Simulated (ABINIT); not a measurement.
# Quasiparticle gap of TlBr (Pm-3m) in ABINIT, part 2 of 3

Aim: the G0W0 gap of TlBr (Pm-3m) on PBE, step by step.

ABINIT 10.8.3; PBE and many-body steps on it, plane waves. Known limits of the many-body steps: not at the basis limit; no spin-orbit coupling; coarse k mesh.

So far. Step 2 (Ground state): The gap is direct, at (0.500, 0.000, 0.000).

## Step 3: Bands along the symmetry lines

Level of this step: DFT, PBE, plane waves, norm-conserving pseudopotentials (ABINIT).

Levels along a band path, at the cheap level, show where the edges lie and whether the meshes to come will hold them.

run.abi

```
acell 3*1.0 Angstrom
rprim 
  3.980000000000 0.000000000000 0.000000000000
  0.000000000000 3.980000000000 0.000000000000
  0.000000000000 0.000000000000 3.980000000000
ntypat 2
znucl 81 35
natom 2
typat 1 2
xred 
  0.000000000000 0.000000000000 0.000000000000
  0.500000000000 0.500000000000 0.500000000000
pp_dirpath "pseudos"
pseudos "Tl.upf, Br.upf"
ecut 34
iscf -2
irdden 1
kptopt 0
nkpt 50
kpt 
  0.00000000 0.00000000 0.00000000
  0.00000000 0.06250000 0.00000000
  0.00000000 0.12500000 0.00000000
  0.00000000 0.18750000 0.00000000
  0.00000000 0.25000000 0.00000000
  0.00000000 0.31250000 0.00000000
  0.00000000 0.37500000 0.00000000
  0.00000000 0.43750000 0.00000000
  0.00000000 0.50000000 0.00000000
  0.06250000 0.50000000 0.00000000
  0.12500000 0.50000000 0.00000000
  0.18750000 0.50000000 0.00000000
  0.25000000 0.50000000 0.00000000
  0.31250000 0.50000000 0.00000000
  0.37500000 0.50000000 0.00000000
  0.43750000 0.50000000 0.00000000
  0.50000000 0.50000000 0.00000000
  0.43750000 0.43750000 0.00000000
  0.37500000 0.37500000 0.00000000
  0.31250000 0.31250000 0.00000000
  0.25000000 0.25000000 0.00000000
  0.18750000 0.18750000 0.00000000
  0.12500000 0.12500000 0.00000000
  0.06250000 0.06250000 0.00000000
  0.00000000 0.00000000 0.00000000
  0.06250000 0.06250000 0.06250000
  0.12500000 0.12500000 0.12500000
  0.18750000 0.18750000 0.18750000
  0.25000000 0.25000000 0.25000000
  0.31250000 0.31250000 0.31250000
  0.37500000 0.37500000 0.37500000
  0.43750000 0.43750000 0.43750000
  0.50000000 0.50000000 0.50000000
  0.43750000 0.50000000 0.43750000
  0.37500000 0.50000000 0.37500000
  0.31250000 0.50000000 0.31250000
  0.25000000 0.50000000 0.25000000
  0.18750000 0.50000000 0.18750000
  0.12500000 0.50000000 0.12500000
  0.06250000 0.50000000 0.06250000
  0.00000000 0.50000000 0.00000000
  0.50000000 0.50000000 0.50000000
  0.50000000 0.50000000 0.43750000
  0.50000000 0.50000000 0.37500000
  0.50000000 0.50000000 0.31250000
  0.50000000 0.50000000 0.25000000
  0.50000000 0.50000000 0.18750000
  0.50000000 0.50000000 0.12500000
  0.50000000 0.50000000 0.06250000
  0.50000000 0.50000000 0.00000000
istwfk *1
nband 26
nbdbuf 2
tolwfr 1e-08
nstep 40
prtwf 0
prtvol 0
indata_prefix "in"
outdata_prefix "out"
tmpdata_prefix "tmp"
```

Started as:

```bash
$ OMP_NUM_THREADS=1 mpirun -n 8 abinit run.abi > log
```

Numbers of over 12 decimals in the logs are rounded to 6 here.

Log:

```text
.Version 10.8.3 of ABINIT. v10.8.2 released Aug 2026.

 Symmetries : space group Pm -3 m (#221); Bravais cP (primitive cubic)
[... echo of the input left out ...]
== DATASET  1 ==================================================================
-   mpi_nproc: 8, omp_nthreads: 1 (-1 if OMP is not activated)

--- !DatasetInfo
iteration_state: {dtset: 1, }
dimensions: {natom: 2, nkpt: 50, mband: 26, nsppol: 1, nspinor: 1, nspden: 1, mpw: 4068, }
cutoff_energies: {ecut:  34.0, pawecutdg:  -1.0, }
electrons: {nelect:   3.80000000E+01, charge:   0.00000000E+00, occopt:   1.00000000E+00, tsmear:   1.00000000E-02, }

 Real(R)+Recip(G) space primitive vectors, cartesian coordinates (Bohr,Bohr^-1):
 R(1)=  7.5211100  0.0000000  0.0000000  G(1)=  0.1329591  0.0000000  0.0000000
 R(2)=  0.0000000  7.5211100  0.0000000  G(2)=  0.0000000  0.1329591  0.0000000
 R(3)=  0.0000000  0.0000000  7.5211100  G(3)=  0.0000000  0.0000000  0.1329591
 Unit cell volume ucvol=  4.2544735E+02 bohr^3
 Angles (23,13,12)=  9.00000000E+01  9.00000000E+01  9.00000000E+01 degrees

 getcut: wavevector=  0.0000  0.0000  0.0000  ngfft=  40  40  40
         ecut(hartree)=     34.000   => boxcut(ratio)=   2.02616

--- Pseudopotential description ------------------------------------------------
- Tl Generated using ONCVPSP code by D. R. Hamann
- 81.00000  21.00000  220201                  znucl, zion, pspdat
12 -101130 3 -1 2026                          pspcod,pspxc,lmax,lloc,mmax
     nproj     2     2     2     1
  pspatm : epsatm=   25.91746799
         --- l  ekb(1:nproj) -->
             0   15.652818    1.765788
             1    7.550351    1.235040
             2    3.870454    0.539641
             3    7.670230
 pspatm: atomic psp has been read  and splines computed

- Br Generated using ONCVPSP code by D. R. Hamann
- 35.00000  17.00000  171031                  znucl, zion, pspdat
12 -101130 2 -1 1098                          pspcod,pspxc,lmax,lloc,mmax
     nproj     2     2     2     0
  pspatm : epsatm=   32.00824270
         --- l  ekb(1:nproj) -->
[...]
pspatm: atomic psp has been read  and splines computed

--------------------------------------------------------------------------------

================================================================================
 prteigrs : about to open file out_EIG
 Non-SCF case, kpt    1 (  0.00000  0.00000  0.00000), residuals and eigenvalues=
  5.05E-09  2.85E-09  3.17E-09  7.59E-09  2.13E-09  4.49E-09  7.16E-09  1.18E-09
  4.45E-09  5.03E-09  1.44E-09  5.18E-09  4.48E-09  7.27E-09  4.97E-09  3.92E-09
  2.69E-09  4.78E-09  9.86E-09  4.32E-09  8.67E-09  3.03E-09  7.12E-09  6.64E-09
  1.83E-06  5.19E-07
 -4.4699E+00 -2.4528E+00 -2.4528E+00 -2.4528E+00 -2.0452E+00 -2.0452E+00
 -2.0452E+00 -2.0452E+00 -2.0452E+00 -3.6422E-01 -2.3094E-01 -2.3094E-01
 -2.2448E-01 -2.2448E-01 -2.2448E-01 -3.0160E-02  9.2786E-02  9.2786E-02
[...]
5.5074E-01  6.3585E-01
 Non-SCF case, kpt    2 (  0.00000  0.06250  0.00000), residuals and eigenvalues=
[...]
Non-SCF case, kpt    3 (  0.00000  0.12500  0.00000), residuals and eigenvalues=
[...]
Non-SCF case, kpt   49 (  0.50000  0.50000  0.06250), residuals and eigenvalues=
[...]
Non-SCF case, kpt   50 (  0.50000  0.50000  0.00000), residuals and eigenvalues=
[...]
-2.2607E-01 -2.2462E-01 -2.2258E-01  2.9607E-03  3.3068E-02  3.3068E-02
  1.1421E-01  3.1966E-01  3.1966E-01  4.1216E-01  4.2356E-01  5.2094E-01
[...]
--- !ResultsGS
iteration_state: {dtset: 1, }
comment   : Summary of ground state results
lattice_vectors:
- [  7.5211100,   0.0000000,   0.0000000, ]
- [  0.0000000,   7.5211100,   0.0000000, ]
- [  0.0000000,   0.0000000,   7.5211100, ]
lattice_lengths: [   7.52111,    7.52111,    7.52111, ]
lattice_angles: [ 90.000,  90.000,  90.000, ] # degrees, (23, 13, 12)
lattice_volume:   4.2544735E+02
convergence: {deltae:  0.000E+00, res2:  0.000E+00, residm:  9.991E-09, diffor:  0.000E+00, }
etotal    :  -3.26493467E+02
entropy   :   0.00000000E+00
fermie    :   1.40602578E-01
cartesian_stress_tensor: null
pressure_GPa: null
xred      :
- [  0.0000E+00,   0.0000E+00,   0.0000E+00, Tl]
- [  5.0000E-01,   5.0000E-01,   5.0000E-01, Br]
cartesian_forces: null
force_length_stats: {min: null, max: null, mean: null, }

 Integrated electronic density in atomic spheres:
 ------------------------------------------------
 Atom  Sphere_radius  Integrated_density
[...]
================================================================================

 ----iterations are completed or convergence reached----

 Mean square residual over all n,k,spin=   52.140E-10; max=  99.907E-10
 reduced coordinates (array xred) for    2 atoms
       0.000000000000      0.000000000000      0.000000000000
       0.500000000000      0.500000000000      0.500000000000

 cartesian coordinates (angstrom) at end:
    1      0.000000     0.000000     0.000000
    2      1.990000     1.990000     1.990000
 length scales=  1.889726125908  1.889726125908  1.889726125908 bohr
              =  1.000000000000  1.000000000000  1.000000000000 angstroms
 prteigrs : about to open file out_EIG
 Eigenvalues (hartree) for nkpt=  50  k points:
 kpt#   1, nband= 26, wtk=  1.00000, kpt=  0.0000  0.0000  0.0000 (reduced coord)
[...]
kpt#   2, nband= 26, wtk=  1.00000, kpt=  0.0000  0.0625  0.0000 (reduced coord)
[...]
kpt#   3, nband= 26, wtk=  1.00000, kpt=  0.0000  0.1250  0.0000 (reduced coord)
[...]
kpt#  49, nband= 26, wtk=  1.00000, kpt=  0.5000  0.5000  0.0625 (reduced coord)
[...]
0.53178    0.54035
 kpt#  50, nband= 26, wtk=  1.00000, kpt=  0.5000  0.5000  0.0000 (reduced coord)
[...]
-2.04516   -0.35139   -0.22828   -0.22607   -0.22607   -0.22462   -0.22258    0.00296
   0.03307    0.03307    0.11421    0.31966    0.31966    0.41216    0.42356    0.52094
   0.52729    0.52729

== END DATASET(S) ==============================================================
================================================================================

 -outvars: echo values of variables after computation  --------
            nband          26
             nkpt          50
          spgroup         221
 [... the other variables as echoed above ...]

 Calculation completed.
```

The job ended after 9.3 s (8 MPI ranks of Intel Xeon 6975P-C (Granite Rapids), shared host; peak memory 0.63 GiB; 73 s of CPU time).

Numbers from this step:

| Item | Value |
| --- | --- |
| gap | 1.863 eV |
| k of the valence top | 0, 0.5, 0 |
| k of the conduction bottom | 0, 0.5, 0 |
| least direct gap | 1.863 eV |

The gap is 1.863 eV, as in the run before at this level.

The electronic bands at the labelled points (eV, zero at the top of the highest filled band):

```tsv
point	band 16	band 17	band 18	band 19	band 20	band 21	band 22	band 23
Γ	-4.65	-1.30	-1.30	-1.30	7.02	7.02	7.23	7.23
halfway	-5.10	-1.07	-1.07	-0.92	4.08	6.49	6.49	7.40
X	-5.53	-0.80	-0.80	0.00	1.86	5.77	5.77	8.02
halfway	-4.99	-2.10	-1.12	-0.76	3.40	5.11	6.39	8.68
M	-3.75	-2.93	-2.93	-0.72	4.87	4.87	7.39	7.70
halfway	-4.98	-2.18	-0.92	-0.37	3.63	5.45	6.50	8.65
Γ	-4.65	-1.30	-1.30	-1.30	7.02	7.02	7.23	7.23
halfway	-4.73	-1.84	-1.84	-0.57	4.45	4.45	4.91	9.99
R	-2.75	-1.92	-1.92	-1.92	2.15	2.15	2.15	12.81
halfway	-4.47	-2.07	-1.43	-1.39	3.49	3.64	5.83	9.76
X	-5.53	-0.80	-0.80	0.00	1.86	5.77	5.77	8.02
jump to R	-2.75	-1.92	-1.92	-1.92	2.15	2.15	2.15	12.81
halfway	-3.34	-2.49	-2.49	-1.38	3.42	3.42	4.13	9.71
M	-3.75	-2.93	-2.93	-0.72	4.87	4.87	7.39	7.70
```

The electronic bands as a text plot (rows in eV, shown from -8.0 to 7.2 only):

```
    6.9 |+++         +  +++   +++++                             +
    6.3 |+  +++    ++      +++ +++ +++               ++++      +
    5.6 | +    ++++         ++++                    +   ++
    5.0 |  +       +++++++++         ++++++           ++      + +
    4.4 |   +        +  ++    +         ++        ++ +       + +
    3.7 |                 ++++            +++    +  +         +
    3.1 |    +     ++                      ++    +++ +++    ++
    2.5 |     +   +                          +  ++      + ++
    1.8 |      +++                            ++         +
    1.2 |
    0.6 |
   -0.1 |      ****         **        **                **
   -0.7 |   ********************     *  **           *****     **
   -1.3 |****     * *     *   ********    *       ******    ***
   -2.0 |          ***      ***       ****************    **
   -2.6 |            ** ****                  ***         * *****
   -3.2 |              *                     *   *         ****
   -3.9 |             ****                 **     **           **
   -4.5 |**          *    *     *****   ***         *
   -5.1 |  ****   ***      *****     ***             ***
   -5.8 |      ***                                      **
   -6.4 |
   -7.0 |
   -7.7 |
         Γ      X      M          Γ            R        X|R     M
```

## Step 4: Empty states on the mesh, 4×4×4 mesh, 1172 bands

The sums over transitions need many empty states on a uniform mesh; this step solves for them.

run.abi

```
acell 3*1.0 Angstrom
rprim 
  3.980000000000 0.000000000000 0.000000000000
  0.000000000000 3.980000000000 0.000000000000
  0.000000000000 0.000000000000 3.980000000000
ntypat 2
znucl 81 35
natom 2
typat 1 2
xred 
  0.000000000000 0.000000000000 0.000000000000
  0.500000000000 0.500000000000 0.500000000000
pp_dirpath "pseudos"
pseudos "Tl.upf, Br.upf"
ecut 34
ngkpt 4 4 4
nshiftk 1
shiftk 0 0 0
kptopt 1
chksymbreak 0
irdden 1
istwfk *1
nband 1172
prtvol 0
optdriver 6
gwr_task "HDIAGO"
paral_kgb 0
occopt 1
indata_prefix "in"
outdata_prefix "out"
tmpdata_prefix "tmp"
```

Log:

```text
[banner, memory and clock lines left out]
.Version 10.8.3 of ABINIT. v10.8.2 released Aug 2026.

 Symmetries : space group Pm -3 m (#221); Bravais cP (primitive cubic)
[... echo of the input left out ...]
== DATASET  1 ==================================================================
-   mpi_nproc: 8, omp_nthreads: 1 (-1 if OMP is not activated)

--- !DatasetInfo
iteration_state: {dtset: 1, }
dimensions: {natom: 2, nkpt: 10, mband: 1172, nsppol: 1, nspinor: 1, nspden: 1, mpw: 4068, }
cutoff_energies: {ecut:  34.0, pawecutdg:  -1.0, }
electrons: {nelect:   3.80000000E+01, charge:   0.00000000E+00, occopt:   1.00000000E+00, tsmear:   1.00000000E-02, }

.Using double precision arithmetic; gwpc =  8

- Reading GS density from: in_DEN

--- Pseudopotential description ------------------------------------------------
- Tl Generated using ONCVPSP code by D. R. Hamann
- 81.00000  21.00000  220201                  znucl, zion, pspdat
12 -101130 3 -1 2026                          pspcod,pspxc,lmax,lloc,mmax
     nproj     2     2     2     1
  pspatm : epsatm=   25.91746799
         --- l  ekb(1:nproj) -->
             0   15.652818    1.765788
             1    7.550351    1.235040
             2    3.870454    0.539641
             3    7.670230
 pspatm: atomic psp has been read  and splines computed

- Br Generated using ONCVPSP code by D. R. Hamann
- 35.00000  17.00000  171031                  znucl, zion, pspdat
12 -101130 2 -1 1098                          pspcod,pspxc,lmax,lloc,mmax
     nproj     2     2     2     0
  pspatm : epsatm=   32.00824270
         --- l  ekb(1:nproj) -->
             0    8.479780    0.885943
             1    5.489786    0.992404
             2   -9.090900   -4.055053
 pspatm: atomic psp has been read  and splines computed

   2.20117701E+03                                ecore*ucvol(ha*bohr**3)

 Total charge density [el/Bohr^3]
)     Maximum=    2.4070E+00  at reduced coord.    0.5250    0.5500    0.5750
)     Minimum=    7.9497E-04  at reduced coord.    0.5000    0.5000    0.5000
   Integrated=    3.8000E+01

 === KS gaps after direct diagonalization ===
 Direct band gap semiconductor
 Fundamental gap:     1.862 (eV)
   VBM:     3.826 (eV) at k: [ 5.0000E-01,  0.0000E+00,  0.0000E+00]
   CBM:     5.688 (eV) at k: [ 5.0000E-01,  0.0000E+00,  0.0000E+00]
 Direct gap:         1.862 (eV) at k: [ 5.0000E-01,  0.0000E+00,  0.0000E+00]

== END DATASET(S) ==============================================================

 -outvars: echo values of variables after computation  --------
           etotal      0.0000000000E+00
            nband        1172
             nkpt          10
          spgroup         221
 [... the other variables as echoed above ...]

 Calculation completed.
```

The job ended after 66 s (8 MPI ranks; peak memory 7.9 GiB).

This step gave:

- gap: 1.862 eV
- k of the valence top: 0.5, 0, 0
- k of the conduction bottom: 0.5, 0, 0
- least direct gap: 1.862 eV
- k points computed: 10
- lowest point of the top converged band, above the valence top: 385.5775 eV

On this mesh the gap is 1.862 eV.

## Step 5: Screening, 4×4×4 mesh, 486 bands, screening to 283 eV

The RPA dielectric matrix is built and inverted for each q.

This step: RPA screening on PBE, plane waves, norm-conserving pseudopotentials.

Changes to run.abi since step 4:

```diff
@@ -20,10 +20,11 @@
 chksymbreak 0
-irdden 1
 istwfk *1
-nband 1172
-prtvol 0
-optdriver 6
-gwr_task "HDIAGO"
-paral_kgb 0
 occopt 1
+irdwfk 1
+optdriver 3
+nband 486
+ecuteps 10.4
+inclvkb 2
+awtr 1
+symchi 1
 indata_prefix "in"
```

Log:

```text
.Version 10.8.3 of ABINIT. v10.8.2 released Aug 2026.

 Symmetries : space group Pm -3 m (#221); Bravais cP (primitive cubic)
[... echo of the input left out ...]
== DATASET  1 ==================================================================
-   mpi_nproc: 8, omp_nthreads: 1 (-1 if OMP is not activated)

--- !DatasetInfo
iteration_state: {dtset: 1, }
dimensions: {natom: 2, nkpt: 10, mband: 486, nsppol: 1, nspinor: 1, nspden: 1, mpw: 4068, }
cutoff_energies: {ecut:  34.0, pawecutdg:  -1.0, }
electrons: {nelect:   3.80000000E+01, charge:   0.00000000E+00, occopt:   1.00000000E+00, tsmear:   1.00000000E-02, }

 SCREENING: Calculation of the susceptibility and dielectric matrices

 Based on a program developped by R.W. Godby, V. Olevano, G. Onida, and L. Reining.
 Incorporated in ABINIT by V. Olevano, G.-M. Rignanese, and M. Torrent.
.Using double precision arithmetic ; gwpc =  8

[... cell and pseudopotentials left out ...]
--------------------------------------------------------------------------------

 ==== K-mesh for the wavefunctions ====
 Number of points in the irreducible wedge :    10
[... list of points left out ...]
 Together with 48 symmetry operations and time-reversal symmetry
 yields    64 points in the full Brillouin Zone.

 ==== Q-mesh for the screening function ====
 Number of points in the irreducible wedge :    10
[... list of points left out ...]
 Together with 48 symmetry operations and time-reversal symmetry
 yields    64 points in the full Brillouin Zone.

 setmesh: FFT mesh size selected  =    32x   32x   32
          total number of points  =        32768

 vcoul_init : cutoff-mode = AUXILIARY_FUNCTION
 q-points for optical limit:   1
     1)      0.000010    0.000020    0.000030

- screening: taking advantage of time-reversal symmetry
- Maximum band index for partially occupied states nbvw = 19
- Remaining bands to be divided among processors   nbcw = 467
- Number of bands treated by each node ~58

 Number of electrons calculated from density =   38.0000; Expected =   38.0000
 average of density, n =  0.089318
 r_s =    1.3878
 omega_plasma =   28.8287 [eV]

 calculating chi0 at frequencies [eV] :
  1    0.000000E+00    0.000000E+00
  2    0.000000E+00    2.882866E+01

--------------------------------------------------------------------------------
  q-point number  1        q = ( 0.000000, 0.000000, 0.000000) [r.l.u.]
--------------------------------------------------------------------------------
[... chi0 elements left out ...]
 For q-point:  0.000010 0.000020 0.000030
  dielectric constant =   6.5282
  dielectric constant without local fields =   7.5548

  Average fulfillment of the sum rule on Im[epsilon] for q-point    1 :    112.56  [%]
[... wings left out ...]
  q-point number  2        q = ( 0.250000, 0.000000, 0.000000) [r.l.u.]
--------------------------------------------------------------------------------
[... chi0 elements left out ...]
  Average fulfillment of the sum rule on Im[epsilon] for q-point    2 :    125.12  [%]

 [... 8 further q-points ...]
```

Run time: 4.3 min. Hardware: 8 MPI ranks; peak memory 4.7 GiB; 34 min of CPU time.

This step gave:

```
ε∞ with local fields, on this mesh, along the program's q direction : 6.528
the same without local fields                                       : 7.555
plasma frequency                                                    : 28.83 eV
plane waves in the screening matrix                                 : 691
```

Local fields lower ε∞ by 14 %. On a Γ-centred mesh this coarse the value itself is usually too large, while a short band sum pulls it down.

[end of part 2 of 3]

[Paths, hosts, dates, memory and timing lines, banners, echoed tables and standing remarks are left out of the program output.]

[Logs are printed without paths, hosts, clocks, repeated set-up lines and the standing remarks that a program may print on its own settings, such as how far it seeks lower states.]

[Runs of the session that timed out or met a known fault of the program may be left out.]

[Hosts, paths, dates, database ids (printed as entryN), source tags and the programs' standing remarks are cut or masked in the printed files.]

[G0W0 gaps are taken among the corrected bands and points alone; a level outside them can change the order at an edge.]

[Where the unnamed code stands beside ABINIT at settings called matched, ABINIT's density can come from a denser mesh and the files from another edition; pairs whose starting gaps differed by over 0.03 eV were left out, so agreement reads better than it is.]
